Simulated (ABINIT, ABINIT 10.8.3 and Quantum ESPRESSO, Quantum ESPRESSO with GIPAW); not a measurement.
# Shieldings in TlBr in space group Pm-3m from a nuclear dipole's orbital moment

Aim: the absolute shielding of each site of TlBr in space group Pm-3m by linear response (GIPAW) and by the converse method, at several levels, with their costs.

Main program and level: ABINIT 10.8.3 and Quantum ESPRESSO with GIPAW; DFT, plane-wave PAW; levels as the steps name them.

## 1. Set-up

It takes space group Pm-3m (No. 221, cubic). The conventional cell has a = 3.980 Å, b = 3.980 Å, c = 3.980 Å, α = 90.00°, β = 90.00°, γ = 90.00°. Tl has 8 Br at 3.45 Å nearest. Br has 8 Tl at 3.45 Å nearest. Farther neighbours and most contacts between anions are not listed.

## 2. GIPAW: ground state

GIPAW goes first: it uses the crystal's symmetry and gives all sites in one run, so it is the cheaper road.

A patched development version of Quantum ESPRESSO; PAW files made with ld1.x from the pslibrary 1.0.0 recipes.

The input, scf.in:

```
&control
  calculation = 'scf'
  prefix = 'x'
  outdir = './tmp/'
  pseudo_dir = './'
/
&system
  ibrav = 0
  nat = 2
  ntyp = 2
  ecutwfc = 65
  ecutrho = 390
  nbnd = 17
/
&electrons
  conv_thr = 1.0d-10
  mixing_beta = 0.7
  electron_maxstep = 100
/
ATOMIC_SPECIES
  Tl 204.380 Tl.pbe-dn-kjpaw_psl.1.0.0-gipaw.UPF
  Br 79.904 Br.pbe-dn-kjpaw_psl.1.0.0-gipaw.UPF
CELL_PARAMETERS angstrom
  3.98000000 0.00000000 0.00000000
  0.00000000 3.98000000 0.00000000
  0.00000000 0.00000000 3.98000000
ATOMIC_POSITIONS crystal
  Tl 0.00000000 0.00000000 0.00000000
  Br 0.50000000 0.50000000 0.50000000
K_POINTS automatic
  6 6 6 0 0 0
```

On the command line:

```bash
mpirun -np 8 pw.x -nk 8 -in scf.in > scf.out
```

Numbers of over 12 decimals in the logs are rounded to 6 here.

What it wrote:

```text
[...]
as large as its charge; the limit is 4.5
     Functions over the limit replaced by smooth ones with the moment of the charge, as mend_augmentation asks: 1
     This moves results (see INPUT_PW). Waves and levels in the save fit builds from 8.0dev_s219 on
     using ibrav=0 with symmetry is DISCOURAGED, use correct ibrav instead

     bravais-lattice index     =            0
     lattice parameter (alat)  =       7.5211  a.u.
     unit-cell volume          =     425.4473 (a.u.)^3
     number of atoms/cell      =            2
     number of atomic types    =            2
     number of electrons       =        30.00
     number of Kohn-Sham states=           17
     kinetic-energy cutoff     =      65.0000  Ry
     charge density cutoff     =     390.0000  Ry
     scf convergence threshold =      1.0E-10
     mixing beta               =       0.7000
     number of iterations used =            8  plain     mixing
     Exchange-correlation= SLA-PW-PBX-PBC
                           (   1   4   3   4   0   0   0)
[...]
Tl               13.00   204.38000     Tl( 1.00)
     Br               17.00    79.90400     Br( 1.00)

     48 Sym. Ops., with inversion, found
[...]
number of k points=    20
[...]
Dense  grid:    55467 G-vectors     FFT dimensions: (  48,  48,  48)

     Smooth grid:    30095 G-vectors     FFT dimensions: (  40,  40,  40)

     Initial potential from superposition of free atoms

     starting charge      29.9951, renormalised to      30.0000
     Starting wfcs are   18 randomized atomic wfcs

     Self-consistent Calculation

     iteration #  1     ecut=    65.00 Ry     beta= 0.70
     Davidson diagonalization with overlap
     ethr =  1.00E-02,  avg # of iterations =  2.2

     Threshold (ethr) on eigenvalues was too large:
     Diagonalizing with lowered threshold

     Davidson diagonalization with overlap
     ethr =  1.92E-04,  avg # of iterations =  2.9

     total energy              =   -1287.74392113 Ry
     estimated scf accuracy    <       0.05478920 Ry

     iteration #  2     ecut=    65.00 Ry     beta= 0.70
     Davidson diagonalization with overlap
     ethr =  1.83E-04,  avg # of iterations =  2.6

     total energy              =   -1287.75911537 Ry
     estimated scf accuracy    <       0.02459339 Ry

     iteration #  3     ecut=    65.00 Ry     beta= 0.70
[...]
total energy              =   -1287.76488936 Ry
     estimated scf accuracy    <       0.00021977 Ry

[...]
total energy              =   -1287.76498100 Ry
[...]
iteration #  8     ecut=    65.00 Ry     beta= 0.70
     Davidson diagonalization with overlap
     ethr =  4.15E-11,  avg # of iterations =  2.4

     total energy              =   -1287.76498100 Ry
     estimated scf accuracy    <          6.0E-10 Ry

     iteration #  9     ecut=    65.00 Ry     beta= 0.70
     Davidson diagonalization with overlap
     ethr =  1.98E-12,  avg # of iterations =  2.1

     The highest empty levels of an scf can be off by 1 eV or more

     End of self-consistent calculation
     [one-electron energies left out]

     highest occupied, lowest unoccupied level (ev):     5.8834    7.7463

!    total energy              =   -1287.76498100 Ry
     total all-electron energy =    -45705.109357 Ry
     estimated scf accuracy    <          5.9E-11 Ry

     The total energy is the sum of the following terms:
     one-electron contribution =    -288.26351704 Ry
     hartree contribution      =     151.53909115 Ry
     xc contribution           =     -62.98710938 Ry
     ewald contribution        =    -219.90609759 Ry
     one-center paw contrib.   =    -868.14734814 Ry

     convergence has been achieved in   9 iterations
[...]
JOB DONE.
```

Elapsed: 10 s, on 8 MPI ranks of Arm Neoverse N1, shared host; peak memory 0.8 GiB.

## 3. GIPAW: response

The input, nmr.in:

```
&inputgipaw
  job = 'nmr'
  prefix = 'x'
  tmp_dir = './tmp/'
  restart_mode = 'from_scratch'
  verbosity = 'low'
  q_gipaw = 0.01
  spline_ps = .true.
  conv_threshold = 1.0d-11
  use_nmr_macroscopic_shape = .false.
  pawproj(1) = .true.
  pawproj(2) = .true.
/
```

On the command line:

```bash
mpirun -np 8 gipaw.x -in nmr.in > nmr.out
```

What it wrote:

```text
[banner, memory and clock lines left out]
[a note of our patched build left out]

     Parallelizing q-star over 1 images

     IMPORTANT: XC functional enforced from input :
     Exchange-correlation= PBE
                           (   1   4   3   4   0   0   0)
     Any further DFT definition will be discarded
     Please, verify this is what you really want

     In Br.pbe-dn-kjpaw_psl.1.0.0-gipaw.UPF the largest augmentation function (projectors 1 and 2, L = 0) is 11.1 times
     as large as its charge; the limit is 4.5
     Functions over the limit replaced by smooth ones with the moment of the charge, as in the saved run: 1

[...]
alpha_pv=    118.8612 eV

     spline_ps is .false., expect some extrapolation errors

     q-space interpolation up to    78.00 Rydberg

     GIPAW job: nmr
     NMR macroscopic correction: no
[...]
Computing the magnetic susceptibility     isolve=0    ethr=  0.1000E-10
     Starting from scratch
     k-point #    1 of    20      pool #  1    cpu time:       1.1
     ATTENTION: ik=   1  ibnd= 16  eigenvalues differ too much!
        13.1128     12.9046
     ATTENTION: ik=   1  ibnd= 17  eigenvalues differ too much!
        13.1128     12.9046
     ATTENTION: ik=   1  ibnd= 16  eigenvalues differ too much!
        13.1128     12.8638
     ATTENTION: ik=   1  ibnd= 17  eigenvalues differ too much!
        13.1128     12.9055
     ATTENTION: ik=   1  ibnd= 16  eigenvalues differ too much!
        13.1128     12.8638
     ATTENTION: ik=   1  ibnd= 17  eigenvalues differ too much!
        13.1128     12.9055
     ATTENTION: ik=   1  ibnd= 16  eigenvalues differ too much!
        13.1128     12.8638
     ATTENTION: ik=   1  ibnd= 17  eigenvalues differ too much!
        13.1128     12.9055
     ATTENTION: ik=   1  ibnd= 16  eigenvalues differ too much!
        13.1128     12.8638
     ATTENTION: ik=   1  ibnd= 17  eigenvalues differ too much!
        13.1128     12.9055
     ATTENTION: ik=   1  ibnd= 16  eigenvalues differ too much!
        13.1128     12.8638
     ATTENTION: ik=   1  ibnd= 17  eigenvalues differ too much!
        13.1128     12.9055
     ATTENTION: ik=   1  ibnd= 16  eigenvalues differ too much!
        13.1128     12.8638
     ATTENTION: ik=   1  ibnd= 17  eigenvalues differ too much!
        13.1128     12.9055
[...]
End of magnetic susceptibility calculation

     f-sum rule (1st term):
           -22.1284          0.0000          0.0000
             0.0000        -22.1284          0.0000
             0.0000          0.0000        -22.1284

     f-sum rule (2nd term):
            -0.0444          0.0000          0.0000
             0.0000         -0.0444          0.0000
             0.0000          0.0000         -0.0444

     f-sum rule (should be   -22.1523):
           -22.1728          0.0000          0.0000
             0.0000        -22.1728          0.0000
             0.0000          0.0000        -22.1728

[... susceptibilities left out ...]
     Contributions to the NMR chemical shifts: -------------------------------

     Macroscopic shape contribution in ppm:                    0.00
             0.0000          0.0000          0.0000
             0.0000          0.0000          0.0000
             0.0000          0.0000          0.0000

     Core contribution in ppm:

     Atom  1  Tl  pos: (  0.000000  0.000000  0.000000)  core sigma:       10874.08
     Atom  2  Br  pos: (  0.500000  0.500000  0.500000)  core sigma:        2721.38

     Bare contribution in ppm:

     Atom  1  Tl  pos: (  0.000000  0.000000  0.000000)  bare sigma:         126.96
[...]
Atom  2  Br  pos: (  0.500000  0.500000  0.500000)  bare sigma:          68.06
[...]
Diamagnetic contribution in ppm:

     Atom  1  Tl  pos: (  0.000000  0.000000  0.000000)  dia sigma:          31.60
[...]
Atom  2  Br  pos: (  0.500000  0.500000  0.500000)  dia sigma:         340.98
[...]
Paramagnetic contribution in ppm:

     Atom  1  Tl  pos: (  0.000000  0.000000  0.000000)  para sigma:          -9.15
[...]
Atom  2  Br  pos: (  0.500000  0.500000  0.500000)  para sigma:       -1026.00
[...]
Paramagnetic US occ-occ contribution in ppm:

     Atom  1  Tl  pos: (  0.000000  0.000000  0.000000)  para_oo sigma:          -1.26
[...]
Atom  2  Br  pos: (  0.500000  0.500000  0.500000)  para_oo sigma:          -0.92
[...]
Paramagnetic US L_R Q_R contribution in ppm:

     Atom  1  Tl  pos: (  0.000000  0.000000  0.000000)  para_lq sigma:       -1926.18
[...]
Atom  2  Br  pos: (  0.500000  0.500000  0.500000)  para_lq sigma:        -500.11
[...]
Total NMR chemical shifts in ppm: ---------------------------------------
     (adopting the Simpson convention for anisotropy and asymmetry)-----------

     Atom  1  Tl  pos: (  0.000000  0.000000  0.000000)  Total sigma:        9096.04
[...]
Tl      1    anisotropy:     -0.00    eta:    0.0000
[...]
Atom  2  Br  pos: (  0.500000  0.500000  0.500000)  Total sigma:        1603.39
[...]
Br      2    anisotropy:     -0.00    eta:    0.0000
[...]
```

Run time: 1.8 min. Hardware: 8 MPI ranks; peak memory 0.58 GiB; 14 min of CPU time.

(Part 1 of 2 ends here.)

[Banner, clock, file and dataset-listing lines were taken out of the logs.]

[Logs are printed without paths, hosts, clocks, repeated set-up lines and the standing remarks that a program may print on its own settings, such as how far it seeks lower states.]

[Hosts, paths, dates, database ids (printed as entryN), source tags and the programs' standing remarks are cut or masked in the printed files.]

[This study's Quantum ESPRESSO runs used a patched development version (8.0dev).]
